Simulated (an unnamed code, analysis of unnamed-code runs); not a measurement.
# H_As in AlAs (F-43m), charge +1, part 2 of 2

One charge state (+1) of a hydrogen on a lattice site in AlAs (F-43m), run in a cell of 54 host atoms with 1 As taken out and 1 H put in.

unnamed code; plane-wave PAW DFT, PBE; relaxation and single points of a defect supercell at fixed charge in a uniform background.

So far: Set-up; Geometry, PBE.

**3. Levels and charges at this geometry**

Level of this step: plane-wave PAW DFT, PBE; single point of a charged defect supercell on the structure relaxed with PBE; PAW set soft_1 (unnamed code).

The relaxed structure is kept and the sampling changed to a 2×2×2 shifted mesh. This run also reports how far each state near the gap is spread, and the spin density at the nuclei.

The sampling is now a 2×2×2 shifted mesh.

Contents of qp1_M1.point/input.yaml:

```yaml
crystal:
  checkpoint: "../qp1_M1.relax_smeared.run"
  host: checkpoint
total_charge: 1
basis:
  ecutwfc: 420
  xc_grid: 2
hamiltonian:
  xc: pbe
  pseudopotentials: { kind: paw, paw: { folder: soft_1 } }
kpoints:
  mp_grid: { grid: [2, 2, 2], shift: [0.5, 0.5, 0.5] }
magnetization:
  spin_polarized: true
  initial_magnetization: 1
  spin_locking: { lock_magnetization: hard }
scf:
  occupations: { method: fermi_dirac, width: 0.01 }
  max_iter: 80
output:
  forces: true
  eigenvalues: true
  charged_corrections:
    epsilon: 9.51
    static_epsilon: 11.54
    defect_position: [0.416667, 0.416667, 0.416667]
  eigenstates: { localisation: true }
  populations: true
  efg: {}
  band_densities: [{ bands: [v1, v1] }, { bands: [c1, c1] }]
  write_density: true
  write_potential: true
  volumetric_format: npy
checkpoint:
  read: "../qp1_M1.relax_smeared.run"
  write: "../qp1_M1.point.run"
  compress: false
  write_wavefunctions: false
  write_every: 100000
```

Started as:

```
$ dft run input.yaml --threads 4 --pin off --max-ram 7536MiB --backend cpu --events-out ev --progress --plain --runs-dir out
```

Numbers of over 12 decimals in the logs are rounded to 6 here.

The log of the run:

```text
[...]
crystal.checkpoint: the structure is that of <dir>, a `relax` run, at its step 13: its result, under pbe at a charge of 1 e; 54 atoms read, 0 with a starting moment; crystal.structure_sha256 for this input is
[...]
Crystal: 54 atoms, lattice volume = 1268.332 Å³
Basis set: ecut = 420 eV, 24933 PW (Γ), exchange–correlation on 180×180×180 points (8 copies of the dense FFT grid, shifted against one another)
Bands: 290, of which v1, the nominal top of the filled ones, is band 236 counted from 1 (235 counted from 0)
Symmetry: 1 space group operations
[...]
k-points: 4 of 8 (time reversal used)
[...]
Stability of the state it starts from, as read at its close in the collinear treatment: not read negative (Ritz values of 1 − χ₀K, real part plus size of imaginary part, from 1.0 to 1.2, by its mixing steps under no symmetry); [...]
Starting moments: Σ|m| = 1 μB on 54 of 54 sites; this step starts from the density that it was given
[...]
iter 1 solved again at ethr=1.03e-4 eV; its pass at ethr=3.10e-3 eV (dr2=4.85e-1 eV) is discarded
[...]
SCF iter   9: F=-140817.025678 eV  HF=-140817.025678 eV  |F-HF|=9.37e-9  |Δ(HF+E_count)|=   1.74e-8  Δρ=3.88e-7 (↑3.88e-7 ↓3.63e-7)  dr2=1.14e-8  dr2_m=8.91e-11  M=1.000 μB ∫|m|=1.059 μB  ethr=1.19e-11  ⟨swp⟩=8.0  Hψ=12839  notcnv=0
SCF 1 converged in 9 iterations: F = -140817.025678 eV  dr2 = 1.14e-8
[...]
SCF converged after 9 iterations
[...]
Magnetization: 1.0000 μB (236.0000 up, 235.0000 down)
Absolute magnetization: 1.0612 μB (∫|ρ↑−ρ↓|, with the PAW one-centre terms)
[...]
Per-site moments (μB) at R_I (Å): [(0.000171634, 1.021346), (-0.000505717, 1.020304), (0.00567144, 1.018485), [... 51 left out ...]
Free energy (F): -140817.025678 eV
[...]
Internal energy: -140817.025678 eV  (E = F + TS)
E sigma→0 (E₀):  -140817.025678 eV
Fermi energy:    6.452979 (↑ 6.552259, ↓ 5.950545) eV
[...]
--- Forces (eV/Å), atoms counted from 1 ---
  atom   1  Al    -0.02000200    -0.02015423    -0.01955767
  atom   2  As    -0.00336278    -0.00358121    -0.00262957
  [... 9 atoms left out ...]
  atom  12  As    -0.00442927    -0.08162579    -0.02984881
  [... 3 atoms left out ...]
  atom  16  As    -0.00438079    -0.03070773    -0.08163100
  [... 10 atoms left out ...]
  atom  27  Al     0.06610165     0.06465511     0.06506498
  atom  28  H      0.08904340     0.08952578     0.08900894
  atom  29  Al     0.03398323     0.03421825     0.06614092
  [... 2 atoms left out ...]
  atom  32  As    -0.08195918    -0.02993231    -0.00563977
  atom  33  Al     0.03424550     0.06680629     0.03504567
  [... 6 atoms left out ...]
  atom  40  As    -0.03090493    -0.00471071    -0.08185538
  [... 3 atoms left out ...]
  atom  44  As    -0.03031204    -0.08183525    -0.00540813
  atom  45  Al     0.06715501     0.03445560     0.03516834
  [... 9 atoms left out ...]
  max |Σ_I F_I| component: 2.49e-5 eV/Å
--- PAW observables at the nuclei: V_zz in 10²¹ V/m², potentials from the cell's mean, atoms counted from 1 ---
  [... 22 lines on atoms farther from the defect left out ...]
  atom  12  As V_zz =    +4.299594   η = 0.2843   by run symmetry: allowed
            electrostatic potential = -4512.544793 V   contact ρ = 241350.268524 e/Å³   contact ρ_s (e/Å³): all electrons +0.245019, valence +0.245658
  [... 6 lines on atoms farther from the defect left out ...]
  atom  16  As V_zz =    +4.303633   η = 0.2830   by run symmetry: allowed
[...]
atom  27  Al V_zz =    -2.193029   η = 0.0028   by run symmetry: allowed
[...]
atom  28  H  V_zz =    +0.865901   η = 0.0002   by run symmetry: allowed
[...]
atom  29  Al V_zz =    +5.132564   η = 0.0563   by run symmetry: allowed
[...]
atom  32  As V_zz =    +4.298863   η = 0.2831   by run symmetry: allowed
[...]
atom  33  Al V_zz =    +5.129266   η = 0.0553   by run symmetry: allowed
[...]
atom  40  As V_zz =    +4.302885   η = 0.2830   by run symmetry: allowed
[...]
atom  44  As V_zz =    +4.299251   η = 0.2829   by run symmetry: allowed
[...]
atom  45  Al V_zz =    +5.127635   η = 0.0553   by run symmetry: allowed
[...]
--- Charged-cell corrections in eV (Makov–Payne, q = +1.000 e, ε = 9.510 of the electrons, 11.540 with the ions) ---
[...]
E_corr1          = +0.202009  (monopole, q²α_M/2εL)
  F Makov-Payne    = n/a  (the rows are of the electrons' constant alone; dft place-levels tells what screens the charge)
[...]
--- Band table (eV; the first three rows and the last of 8) ---
[...]
[... further k-points left out ...]
--- Löwdin populations: 54 sites ---
  site symbol       q [e]    m [muB]
     0     Al      2.6084     0.0003
     1     As     15.3131    -0.0010
  [... 9 atoms left out ...]
    11     As     15.2983     0.0003
  [... 3 atoms left out ...]
    15     As     15.2983     0.0003
  [... 10 atoms left out ...]
    26     Al      2.6328     0.0521
    27      H      1.1901     0.0180
    28     Al      2.6011     0.2395
  [... 2 atoms left out ...]
    31     As     15.2983     0.0003
    32     Al      2.6011     0.2394
  [... 6 atoms left out ...]
    39     As     15.2983     0.0003
  [... 3 atoms left out ...]
    43     As     15.2983     0.0003
    44     Al      2.6012     0.2397
  [... 9 atoms left out ...]
  spilling = 0.002869 (of n_electrons = 471.000000)
--- Band densities, each state counted as filled ---
  window                                       electrons  max residual (eV)  cut levels
  bands: [v1, v1]                    1.000000 + 1.000000             5.0e-4           0
  bands: [c1, c1]                    1.000000 + 1.000000             4.7e-4           1
```

The job ended after 4 min (4 threads of Arm Neoverse V2, shared host; peak memory 6 GiB; 16 min of CPU time).

Reading the cycles: dr2 is the Hartree energy of the density residual (eV), the measure of convergence; HF is the Harris–Foulkes estimate of the energy, which meets the free energy F at convergence.

Under PBE at a 2×2×2 shifted mesh the largest force component on this structure is 0.09 eV/Å.

From eigenstates.tsv, first k-point; energies on the run's zero. The participation number counts the atoms that a state is spread over, of 54; bands count from 0.

```csv
spin,band,energy (eV),occupation,participation,largest share on,share
down,229,4.839,1.00,31.5,As4,0.07
down,230,4.883,1.00,39.6,As12,0.04
down,231,5.020,1.00,39.5,As22,0.04
down,232,5.020,1.00,39.5,As26,0.05
down,233,5.374,1.00,35.7,As14,0.05
down,234,5.374,1.00,35.7,As6,0.05
down,235,6.520,0.00,12.2,Al29,0.14
down,236,7.561,0.00,47.9,Al41,0.04
down,237,7.563,0.00,44.5,Al33,0.06
down,238,7.563,0.00,44.5,Al45,0.06
down,239,7.682,0.00,44.3,Al9,0.04
up,230,4.878,1.00,39.7,As12,0.04
up,231,5.013,1.00,39.3,As22,0.04
up,232,5.013,1.00,39.3,As26,0.05
up,233,5.366,1.00,35.4,As14,0.05
up,234,5.366,1.00,35.4,As6,0.05
up,235,6.057,1.00,11.9,H28,0.14
up,236,7.407,0.00,12.4,Al33,0.20
up,237,7.407,0.00,12.4,Al29,0.24
up,238,7.543,0.00,47.8,Al17,0.04
up,239,7.628,0.00,43.3,Al33,0.05
up,240,7.628,0.00,43.3,Al29,0.06
```

Under PBE at the first k-point of a 2×2×2 shifted mesh, the highest filled state is spin up, spread over 12 of 54 atoms, and the lowest empty one, 0.46 eV above it, is spin down, spread over 12 of 54 atoms.

Valence electrons by atom (Löwdin), nearest atoms first, with the excess over far atoms of the same element, which can also hold differences between inequivalent host sites (the log counts sites from 0):

```csv
atom,distance from the centre (Å),electrons,excess
H28,0.94,1.190,-
Al27,2.57,2.633,0.024
Al33,2.63,2.601,-0.007
Al45,2.63,2.601,-0.007
Al29,2.63,2.601,-0.007
As32,4.03,15.298,-0.015
As44,4.03,15.298,-0.015
As16,4.03,15.298,-0.015
```

The largest moments in the atoms' spheres: Al45 0.05, Al33 0.05, Al29 0.05, H28 0.03, As46 0.01, As34 0.01 μB.

Isotropic hyperfine couplings from the contact spin densities (Fermi contact term with core polarisation, no dipolar part), the largest:

```csv
atom,isotope,distance from the centre (Å),contact spin density (e/Å³),A (MHz)
Al45,27Al,2.63,0.807,139.4
Al33,27Al,2.63,0.807,139.3
Al29,27Al,2.63,0.805,139.0
Al27,27Al,2.57,0.782,135.0
H28,1H,0.94,0.0980,64.9
As26,75As,4.08,0.417,47.4
As10,75As,4.08,0.416,47.3
As22,75As,4.08,0.415,47.3
As46,75As,4.09,0.311,35.3
As34,75As,4.09,0.310,35.3
```

Spin density in the ac plane at fractional y = 0.417, through the centre, with atoms of As and H within 0.45 Å of it.

Values in units of 1e-2 e/Å³, 13 rows by 16 columns, each cell a mean:
```
 0.1  0.0  0.0  0.0  0.1  0.3  0.3  0.1  0.0  0.0  0.0  0.0  0.0  0.1  0.3  0.3
 0.2  0.0  0.0  0.0  0.0  0.3  0.6  0.3  0.1  0.0  0.0  0.0  0.0  0.0  0.1  0.3
 0.1  0.1  0.1  0.1  0.2  0.2  0.3  0.4  0.1  0.0  0.0  0.0  0.0  0.0  0.0  0.1
 0.0  0.0  0.0  0.0  0.1  0.3  0.3  0.1  0.0  0.0  0.0  0.0  0.0  0.0  0.0  0.0
 0.0  0.0  0.0  0.2  1.2  1.3  0.4  0.1  0.0  0.0  0.0  0.0  0.0  0.0  0.0  0.0
 0.0  0.0  0.0  0.2  1.3  3.2  2.5  0.8  0.1  0.0  0.0  0.0  0.0  0.0  0.0  0.0
 0.0  0.1  0.1  0.0  0.1  0.8  1.8  1.8  0.9  0.2  0.1  0.1  0.2  0.3  0.1  0.1
 0.2  0.0  0.2  0.1  0.5  0.7  0.3  1.3  2.3  1.7  0.1  0.3  0.2  0.6  0.5  0.2
 0.1  0.1  0.1  0.1  0.6  1.9  1.2  0.2  1.8  3.3  1.1  0.2  0.4  0.1  0.4  0.3
 0.0  0.0  0.0  0.0  0.1  0.5  0.5  0.1  0.3  1.3  0.9  0.0  0.2  0.1  0.0  0.1
 0.0  0.0  0.0  0.0  0.0  0.1  0.1  0.1  0.0  0.1  0.0 -0.1  0.1  0.1  0.0  0.0
 0.0  0.0  0.0  0.0  0.0  0.1  0.1  0.1  0.0  0.0  0.0  0.0  0.1  0.0  0.0  0.0
 0.0  0.0  0.0  0.0  0.0  0.1  0.2  0.1  0.0  0.0  0.0  0.0  0.0  0.1  0.1  0.1
```
Columns run along a (12.2 Å), rows up along c (12.2 Å). Atoms in or near the plane, at fractional coordinates: As at (0.08, 0.08), As at (0.08, 0.42), As at (0.08, 0.75), As at (0.42, 0.08), H at (0.39, 0.38), As at (0.42, 0.75), As at (0.75, 0.08), As at (0.75, 0.42), As at (0.75, 0.75).

Electrostatic potential energy in the ac plane at fractional y = 0.417, through the centre, with atoms of As and H within 0.45 Å of it. With pseudopotentials it is smooth inside the atoms' cores, unlike the true potential.

Values in eV, 13 rows by 16 columns, each cell a mean:
```
-1  6  6  7 -1 -4  5  6  7  2 -6  2  6  7  5 -5
 2  6  9 10  7  3  4  9 10  9  4  2  7 10  9  6
-6  1  2  8  8 -5  2 -1  8  9  0 -2  0  5  9  6
-2  8 -4  3  2  0  2  2 -1  4  3 -1  7 -5  5  4
 0  2  0  5 -3 -4  3  0  4  1 -6  2  1  3  3 -6
 2  7  9  9  7  3  6  9  9  8  2  3  8  9  8  4
-5 -1  7 10 10  9  9 10 10  9  1 -4  0  8  9  6
-2 13 -3  7  8  5  6 10  9  7  3  2 10 -2  7  5
 0 -2 -4  4 -2  1  3 10  8  1 -4  0 -3 -1  2 -4
 0  7  9  8  2 -1  6 10 10  6 -2  1  7  9  7 -1
-2  2  9 10  8  1  0  7 10  9  3 -3  4  9  9  6
-4  8 -1  8  7 -5  8 -1  6  8  0  3  3  2  8  6
-1  1 -6  3  0  1 -1 -3  0  1  1 -2  0 -4  3  0
```
Columns run along a (12.2 Å; values clipped at the 3rd and 97th percentile), rows up along c (12.2 Å). Atoms in or near the plane, at fractional coordinates: As at (0.08, 0.08), As at (0.08, 0.42), As at (0.08, 0.75), As at (0.42, 0.08), H at (0.39, 0.38), As at (0.42, 0.75), As at (0.75, 0.08), As at (0.75, 0.42), As at (0.75, 0.75).

Valence density in the ac plane at fractional y = 0.417, through the centre, with atoms of As and H within 0.45 Å of it. It is the smooth field of the valence electrons, not physical close to the nuclei.

Ten steps, logarithmic in the rise over the least value, from '0' (0 e/Å³) to '9' (29 e/Å³), each cell a mean:
```
0111111100001111111100001111111000
0000000000000000000000000000000000
1110000000011100000000111000000001
1211000000112211000000122110000001
2454210000123553100000135641000001
2699621000114897310000137985210001
1379732100112588521100124786211001
1123322110011223221100111233211100
0111111110000111111100001111111000
0000000000000000000000000000000000
1100000000000000000000111000000001
2221000000000000000000122210000001
2454100000000000000000135631000001
2699521000011000000000137985210001
1478631100112210000000124785211001
1123321110012210000000111232211100
0111111100001100000000001111111000
0000000000000000000000000000000000
1110000000111100000000111000000001
2221000000112210000000122110000001
2454210000123552100000135531000001
2699521000125897310000137984100001
1378732100112688421000124885211001
1123322110011234321100111233211100
```
Columns run along a (12.2 Å), rows up along c (12.2 Å). Atoms in or near the plane, at fractional coordinates: As at (0.08, 0.08), As at (0.08, 0.42), As at (0.08, 0.75), As at (0.42, 0.08), H at (0.39, 0.38), As at (0.42, 0.75), As at (0.75, 0.08), As at (0.75, 0.42), As at (0.75, 0.75).

**4. Outcome**

```json
{
 "charge": "+1",
 "total moment": "1.00 μB, locked in the input",
 "energy gained in the first finished relaxation of this state as set up": "1.81 eV, from the randomly displaced start",
 "largest displacement from the ideal sites": "0.94 Å",
 "neighbours of H28": "Al 1.63, Al 3.08, Al 3.09, Al 3.09, As 3.35, As 3.35, As 3.35 Å",
 "correction by place-levels, image charge and alignment (PBE)": "-0.08 eV",
 "move of H28 off its site": "0.94 Å",
 "highest filled state at the first k-point": "spin up, spread over 12 of 54 atoms",
 "lowest empty state at the first k-point": "0.46 eV above it, spin down, spread over 12 of 54 atoms",
 "largest contact hyperfine coupling": "139 MHz (27Al, Al45)"
}
```

At charge +1 the cell relaxes by 1.81 eV from its start (a figure that depends in part on that start) in its first finished relaxation; after the last one (PBE) atoms stand up to 0.94 Å from the ideal sites; at the first k-point the highest filled state is spread over 12 of 54 atoms and the lowest empty one lies 0.46 eV above it. place-levels (PBE) holds charge +1 at 1 μB, and puts (+1/0) at 0.58 eV above the valence top, with a gap of 1.50 eV. The energy fell by 1.813 eV from the randomly displaced start; against the sites as typed, H28 ends farthest off, by 0.94 Å. H28 ends 0.94 Å from where it was put, so the defect's name tells the start alone. Against a neutral run at the same places, place-levels reads the difference in charge as narrow (1.24 Å where it is widest against the cell, wide from 1.72 Å); the carrier so read can be that of either run. What this leaves open: PBE makes the gap too small and tends to spread out bound carriers.

[Logs are printed without paths, hosts, clocks, repeated set-up lines and the standing remarks that a program may print on its own settings, such as how far it seeks lower states.]

[Hosts, paths, dates, database ids (printed as entryN), source tags and the programs' standing remarks are cut or masked in the printed files.]

[A defect's name tells the site on which it was built; relaxed atoms can leave that site.]

[For some hosts the program warned that the k-mesh of the response run may be too coarse for force constants and the static dielectric constant; such warnings are not shown here.]
